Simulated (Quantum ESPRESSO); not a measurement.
# Osmium (P6_3/mmc): phonons by level of theory, part 6 of 6

Aim: how far do the phonons of Osmium (P6_3/mmc) hang on the functional and the potentials?

Quantum ESPRESSO 7.5; DFT LDA, scalar-relativistic, plane waves, JTH PAW pseudopotentials.

So far, frequency from linear response (cm⁻¹): step 11 (check by a frozen phonon, PBEsol, PseudoDojo NC) 226; step 25 (check by a frozen phonon, PBE+D3(BJ), GBRV ultrasoft) 167; step 30 (a frozen mode, Wu-Cohen GGA, GBRV ultrasoft) 225; step 31 (check by a frozen phonon, Wu-Cohen GGA, GBRV ultrasoft) 166; step 36 (a frozen mode, vdW-DF-cx, GBRV ultrasoft) 227.

## 37. A frozen mode, vdW-DF-cx, GBRV ultrasoft

Level of this step: DFT vdW-DF-cx, scalar-relativistic, plane waves, GBRV ultrasoft pseudopotentials (Quantum ESPRESSO).

The atoms are moved along one mode, by 0.015 Å at most in any Cartesian component, and the restoring forces give its frequency without the response code: a check of the response kernel of this functional.

frozen.in

```
&CONTROL
  calculation = 'scf'
  prefix      = 'x'
  outdir      = './tmp'
  pseudo_dir  = './pseudo'
  tprnfor     = .true.
/
&SYSTEM
  ibrav       = 4
  celldm(1)   = 5.16206362
  celldm(3)   = 1.58048159
  nat         = 2
  ntyp        = 1
  ecutwfc     = 40.0
  ecutrho     = 240.0
  input_dft   = 'vdw-df-cx'
  occupations = 'smearing'
  smearing    = 'mv'
  degauss     = 0.02
/
&ELECTRONS
  conv_thr         = 1.0d-11
  mixing_beta      = 0.7
  electron_maxstep = 100
/
ATOMIC_SPECIES
 Os    190.2300  Os.upf
ATOMIC_POSITIONS crystal
 Os     0.336503676   0.673007351   0.250000000
 Os     0.663496324   0.326992649   0.750000000
K_POINTS automatic
 15 15 8 0 0 0
```

Command:

```bash
$ OMP_NUM_THREADS=1 mpirun -n 8 pw.x -nk 8 -in frozen.in > frozen.out
```

Output:

```text
[banners, grids, parts of the stress and lines that vanish by symmetry left out]
[banner, memory and clock lines left out]
Program PWSCF v.7.5

[...]
Exchange-correlation= VDW-DF-CX
                           (   1   4  27   0   1   0   0)
[...]
kinetic-energy cutoff     =      40.0000  Ry
     charge density cutoff     =     240.0000  Ry
     scf convergence threshold =      1.0E-11
[...]
Exchange-correlation= VDW-DF-CX
                           (   1   4  27   0   1   0   0)
[...]
8 Sym. Ops., with inversion, found ( 4 have fractional translation)
[...]
number of k points=   320  Marzari-Vanderbilt smearing, width (Ry)=  0.0200
[...]
End of self-consistent calculation
[...]
the Fermi energy is    26.3601 ev
!    total energy              =    -397.02110026 Ry
[...]
convergence has been achieved in   9 iterations
[...]
atom    1 type  1   force =     0.00000000   -0.01118010    0.00000000
     atom    2 type  1   force =     0.00000000    0.01118010    0.00000000
     Total force =     0.015811     Total SCF correction =     0.000001

     XML data file, charge density, pseudopotentials, collected wavefunctions
```

Run time: 16 s. Hardware: 8 MPI ranks of Intel Xeon 6975P-C (Granite Rapids), shared host; 2.1 min of CPU time.

Read from the output:

```
frequency from the forces      : 165.5 cm⁻¹
frequency from linear response : 166.7 cm⁻¹
```

The forces give 165.5 cm⁻¹ against 166.7 cm⁻¹ from linear response after the sum rule.

## 38. Relaxing the cell and atoms

The relaxation runs at a cutoff a fifth above that of the response, since stress converges more slowly with the basis than frequencies do. Forces and stress are brought to rest with tight thresholds.

This step: DFT LDA, scalar-relativistic, plane waves, JTH PAW pseudopotentials (Quantum ESPRESSO 7.5).

relax.in

```
&CONTROL
  calculation   = 'vc-relax'
  prefix        = 'x'
  outdir        = './tmp'
  pseudo_dir    = './pseudo'
  tprnfor       = .true.
  tstress       = .true.
  forc_conv_thr = 2.0d-05
  etot_conv_thr = 1.0d-07
  nstep         = 40
/
&SYSTEM
  ibrav       = 4
  celldm(1)   = 5.13206164
  celldm(3)   = 1.58020856
  nat         = 2
  ntyp        = 1
  ecutwfc     = 48
  ecutrho     = 240.0
  occupations = 'smearing'
  smearing    = 'mv'
  degauss     = 0.02
/
&ELECTRONS
  conv_thr         = 1.0d-11
  mixing_beta      = 0.7
  electron_maxstep = 100
/
&IONS
/
&CELL
  press_conv_thr = 0.2
/
ATOMIC_SPECIES
 Os    190.2300  Os.upf
ATOMIC_POSITIONS crystal
 Os     0.333333333   0.666666667   0.250000000
 Os     0.666666667   0.333333333   0.750000000
K_POINTS automatic
 15 15 8 0 0 0
```

Command:

```bash
$ OMP_NUM_THREADS=1 mpirun -n 8 pw.x -nk 8 -in relax.in > relax.out
```

Output:

```text
[banners, grids, parts of the stress and lines that vanish by symmetry left out]
[banner, memory and clock lines left out]
Program PWSCF v.7.5

[...]
kinetic-energy cutoff     =      48.0000  Ry
     charge density cutoff     =     240.0000  Ry
     scf convergence threshold =      1.0E-11
[...]
energy convergence thresh.=      1.0E-07
     force convergence thresh. =      2.0E-05
     press convergence thresh. =      2.0E-01
     Exchange-correlation= SLA PW NOGX NOGC
                           (   1   4   0   0   0   0   0)
[...]
24 Sym. Ops., with inversion, found (12 have fractional translation)
[...]
number of k points=   135  Marzari-Vanderbilt smearing, width (Ry)=  0.0200
[...]
End of self-consistent calculation
[...]
the Fermi energy is    19.4083 ev
!    total energy              =   -1356.33120934 Ry
[...]
charge density cutoff     =     240.0000  Ry
     scf convergence threshold =      1.0E-11
[...]
press convergence thresh. =      2.0E-01
     Exchange-correlation= SLA PW NOGX NOGC
                           (   1   4   0   0   0   0   0)
[...]
24 Sym. Ops., with inversion, found (12 have fractional translation)
[...]
number of k points=   135  Marzari-Vanderbilt smearing, width (Ry)=  0.0200
[...]
End of self-consistent calculation
[...]
the Fermi energy is    19.4083 ev
!    total energy              =   -1356.33120934 Ry
[...]
convergence has been achieved in   9 iterations
[...]
atom    1 type  1   force =     0.00000000    0.00000000    0.00000000
     atom    2 type  1   force =     0.00000000    0.00000000    0.00000000
     Total force =     0.000000     Total SCF correction =     0.000000
[...]
total   stress  (Ry/bohr**3)                   (kbar)     P=       -0.10
[...]
XML data file, charge density, pseudopotentials, collected wavefunctions
```

Run time: 6.2 s. Hardware: 8 MPI ranks.

Little changed from the start: no atom moved by 0.005 Å and no cell edge by 0.1 %.

This step gave:

- volume per atom: 13.71 Å³
- pressure: -0.01 GPa

## 39. Ground state

Perturbation theory inherits every error of the wavefunctions, so the threshold is set near the limit of the arithmetic. Smearing stays on, as the first look found no gap above 0.3 eV.

scf.in

```
&CONTROL
  calculation = 'scf'
  prefix      = 'x'
  outdir      = './tmp'
  pseudo_dir  = './pseudo'
  tprnfor     = .true.
  tstress     = .true.
/
&SYSTEM
  ibrav       = 4
  celldm(1)   = 5.13206164
  celldm(3)   = 1.58020856
  nat         = 2
  ntyp        = 1
  ecutwfc     = 40.0
  ecutrho     = 200.0
  occupations = 'smearing'
  smearing    = 'mv'
  degauss     = 0.02
/
&ELECTRONS
  conv_thr         = 1.0d-12
  mixing_beta      = 0.7
  electron_maxstep = 100
/
ATOMIC_SPECIES
 Os    190.2300  Os.upf
ATOMIC_POSITIONS crystal
 Os     0.333333333   0.666666667   0.250000000
 Os     0.666666667   0.333333333   0.750000000
K_POINTS automatic
 15 15 8 0 0 0
```

Command:

```bash
$ OMP_NUM_THREADS=1 mpirun -n 8 pw.x -nk 8 -in scf.in > scf.out
```

Output:

```text
[banners, grids, parts of the stress and lines that vanish by symmetry left out]
[banner, memory and clock lines left out]
Program PWSCF v.7.5

[...]
kinetic-energy cutoff     =      40.0000  Ry
     charge density cutoff     =     200.0000  Ry
     scf convergence threshold =      1.0E-12
[...]
Exchange-correlation= SLA PW NOGX NOGC
                           (   1   4   0   0   0   0   0)
[...]
24 Sym. Ops., with inversion, found (12 have fractional translation)
[...]
number of k points=   135  Marzari-Vanderbilt smearing, width (Ry)=  0.0200
[...]
End of self-consistent calculation
[...]
the Fermi energy is    19.4085 ev
!    total energy              =   -1356.33103474 Ry
[...]
convergence has been achieved in   9 iterations
[...]
atom    1 type  1   force =     0.00000000    0.00000000    0.00000000
     atom    2 type  1   force =     0.00000000    0.00000000    0.00000000
     Total force =     0.000000     Total SCF correction =     0.000000
[...]
total   stress  (Ry/bohr**3)                   (kbar)     P=       -0.98
[...]
XML data file, charge density, pseudopotentials, collected wavefunctions
```

Run time: 3.2 s. Hardware: 8 MPI ranks.

This step gave:

```yaml
pressure: -0.09833 GPa
```

## 40. Linear response at Γ

At q = 0 one unit cell holds all displacements; symmetry groups them into irreducible representations that are solved one by one. With smeared occupations no response to a homogeneous field can be asked.

It starts from a fresh copy of the ground state of step 39.

ph.in

```
phonons
&INPUTPH
  prefix       = 'x'
  outdir       = './tmp'
  fildyn       = 'g.dyn'
  tr2_ph       = 1.0d-18
  alpha_mix(1) = 0.4
  nmix_ph      = 8
/
0.000000000000 0.000000000000 0.000000000000
```

Command:

```bash
$ OMP_NUM_THREADS=1 mpirun -n 8 ph.x -nk 8 -in ph.in > ph.out
```

Output:

```text
[banners, grids, parts of the stress and lines that vanish by symmetry left out]
[banner, memory and clock lines left out]
Program PHONON v.7.5

[...]
Exchange-correlation= PW
                           (   1   4   0   0   0   0   0)
[...]
kinetic-energy cut-off    =      40.0000  Ry
     charge density cut-off    =     200.0000  Ry
     convergence threshold     =      1.0E-18
[...]
Exchange-correlation= PW
                           (   1   4   0   0   0   0   0)
[...]
q = (   0.0000000   0.0000000   0.0000000 )
     25 Sym.Ops. (with q -> -q+G )
     G cutoff =  133.4302  (   8875 G-vectors)     FFT grid: ( 24, 24, 40)
     G cutoff =  106.7441  (   6327 G-vectors)  smooth grid: ( 24, 24, 36)
     number of k points=   135  Marzari-Vanderbilt smearing, width (Ry)=  0.0200
[...]
Mode symmetry, D_6h(6/mmm) point group:
[...]
Representation #   1 mode #   1
[...]
End of self-consistent calculation
     Convergence has been achieved
     Representation #   2 modes #   2   3
[...]
End of self-consistent calculation
     Convergence has been achieved
     Representation #   3 mode #   4
[...]
End of self-consistent calculation
     Convergence has been achieved
     Representation #   4 modes #   5   6
[...]
End of self-consistent calculation
     Convergence has been achieved
[...]
q = (    0.000000000   0.000000000   0.000000000 )
[...]
freq (    1) =      -0.018336 [THz] =      -0.611621 [cm-1]
     freq (    2) =      -0.018336 [THz] =      -0.611621 [cm-1]
     freq (    3) =      -0.018113 [THz] =      -0.604189 [cm-1]
     freq (    4) =       5.063445 [THz] =     168.898343 [cm-1]
     freq (    5) =       5.063445 [THz] =     168.898343 [cm-1]
     freq (    6) =       6.900179 [THz] =     230.165188 [cm-1]
[...]
Mode symmetry, D_6h(6/mmm) point group:
     freq (   1-   1) =         -0.6  [cm-1]   --> A_2u            I
     freq (   2-   3) =         -0.6  [cm-1]   --> E_1u            I
     freq (   4-   5) =        168.9  [cm-1]   --> E_2g            R
     freq (   6-   6) =        230.2  [cm-1]   --> B_1g
```

It took 23 s on 8 MPI ranks; 3 min of CPU time.

This step gave:

```yaml
largest_acoustic_frequency_at_the_zone_centre_before_the_sum_rule: -0.61 cm⁻¹
highest_optical_zone_centre_mode_no_lo_to_term: 230.2 cm⁻¹
lowest_optical_zone_centre_mode: 168.9 cm⁻¹
```

The acoustic modes at Γ come out as far as 0.6 cm⁻¹ from zero, where they should vanish, a small numerical error.

## 41. Zone-centre analysis

A rigid shift of the crystal must cost nothing, but grids and finite bases break this; the acoustic sum rule is imposed before the matrix is diagonalised again.

dynmat.in

```
&INPUT
  fildyn = 'g.dyn'
  asr    = 'crystal'
  fileig = 'dynmat.eig'
/
```

Command:

```bash
$ dynmat.x -in dynmat.in > dynmat.out
```

Output:

```text
[banner, memory and clock lines left out]
Program DYNMAT v.7.5

     Reading Dynamical Matrix from file g.dyn
     ...Force constants read
     ...epsilon and Z* not read (not found on file)
     Acoustic Sum Rule: || Z*(ASR) - Z*(orig)|| =    0.000000E+00
     Acoustic Sum Rule: ||dyn(ASR) - dyn(orig)||=    9.249670E-06
     A direction for q was not specified:TO-LO splitting will be absent

     Polarizability (A^3 units)
     multiply by 1.000000 for Clausius-Mossotti correction
         0.000000    0.000000    0.000000
         0.000000    0.000000    0.000000
         0.000000    0.000000    0.000000

     IR activities are in (D/A)^2/amu units

# mode   [cm-1]    [THz]      IR
    1     -0.00   -0.0000    0.0000
    2     -0.00   -0.0000    0.0000
    3      0.00    0.0000    0.0000
    4    168.90    5.0634    0.0000
    5    168.90    5.0634    0.0000
    6    230.17    6.9002    0.0000
```

Run time: 0.66 s. Hardware: 1 thread.

Unit eigenvectors of the mass-weighted matrix after the sum rule; no LO-TO term. Modes at Γ:

```csv
mode,frequency (cm⁻¹),symmetry
1,0.0,acoustic
2,0.0,acoustic
3,0.0,acoustic
4,168.9,E2g
5,168.9,E2g
6,230.2,B1g
```

The rule moves no optical mode by more than 0.1 cm⁻¹.

## 42. The ladder

Crystal sum rule. Levels:

```csv
functional,potentials,ecutwfc (Ry),k mesh,volume (Å³/atom),pressure (GPa),gap (eV),optical mode 1 (cm⁻¹),optical mode 2 (cm⁻¹),optical mode 3 (cm⁻¹),mean ε∞,CPU time (s)
LDA,JTH PAW,40,15x15x8,13.71,-0.1,0,168.9,168.9,230.2,–,203.4
PBEsol,PseudoDojo norm-conserving,74,15x15x8,13.87,0.01,0,168.4,168.4,226.2,–,805.4
PBE,PseudoDojo norm-conserving,74,15x15x8,14.25,0.01,0,162.6,162.6,217,–,833.9
PBE+D3(BJ),GBRV ultrasoft,40,15x15x8,13.99,0.28,0,167.2,167.2,228.2,–,591.9
Wu-Cohen GGA,GBRV ultrasoft,40,15x15x8,13.99,0.26,0,166.5,166.5,224.8,–,567.6
vdW-DF-cx,GBRV ultrasoft,40,15x15x8,13.95,0.25,0,166.7,166.7,226.7,–,783.6
LDA,JTH PAW,40,15x15x8,13.71,-0.1,0,168.9,168.9,230.2,–,204.2
```

## 43. What came out

| Item | Value |
| --- | --- |
| space group after relaxation | P6_3/mmc |
| volume per atom | 13.7 Å³ |
| highest optical zone-centre mode (no LO-TO term) | 230.2 cm⁻¹ |
| lowest optical zone-centre mode | 168.9 cm⁻¹ |
| imaginary optical modes at the zone centre, first level (no q mesh in this session) | none |
| highest listed optical mode, LDA with JTH PAW | 230.2 cm⁻¹ |
| highest listed optical mode, PBEsol with PseudoDojo NC | 226.2 cm⁻¹ |
| highest listed optical mode, PBE with PseudoDojo NC | 217.0 cm⁻¹ |
| highest listed optical mode, PBE+D3(BJ) with GBRV ultrasoft | 228.2 cm⁻¹ |
| highest listed optical mode, Wu-Cohen GGA with GBRV ultrasoft | 224.8 cm⁻¹ |
| highest listed optical mode, vdW-DF-cx with GBRV ultrasoft | 226.7 cm⁻¹ |
| highest listed optical mode, LDA with JTH PAW | 230.2 cm⁻¹ |

What this shows: Counted from their means, the levels span 3.9 % in volume and 5.8 % in the highest listed mode. At the LDA level the optical modes of Osmium (P6_3/mmc) at the zone centre run from 169 to 230 cm⁻¹. These are harmonic frequencies at zero temperature: anharmonic shifts and linewidths and thermal expansion are left out. Spin-orbit coupling is left out, which can matter for the heavy elements here. In a metal the frequencies hang on the k mesh and the smearing, most of all near Kohn anomalies.

[Host names and launcher messages were left out of these logs when they were recorded.]

[Logs are printed without paths, hosts, clocks, repeated set-up lines and the standing remarks that a program may print on its own settings, such as how far it seeks lower states.]

[Hosts, paths, dates, database ids (printed as entryN), source tags and the programs' standing remarks are cut or masked in the printed files.]
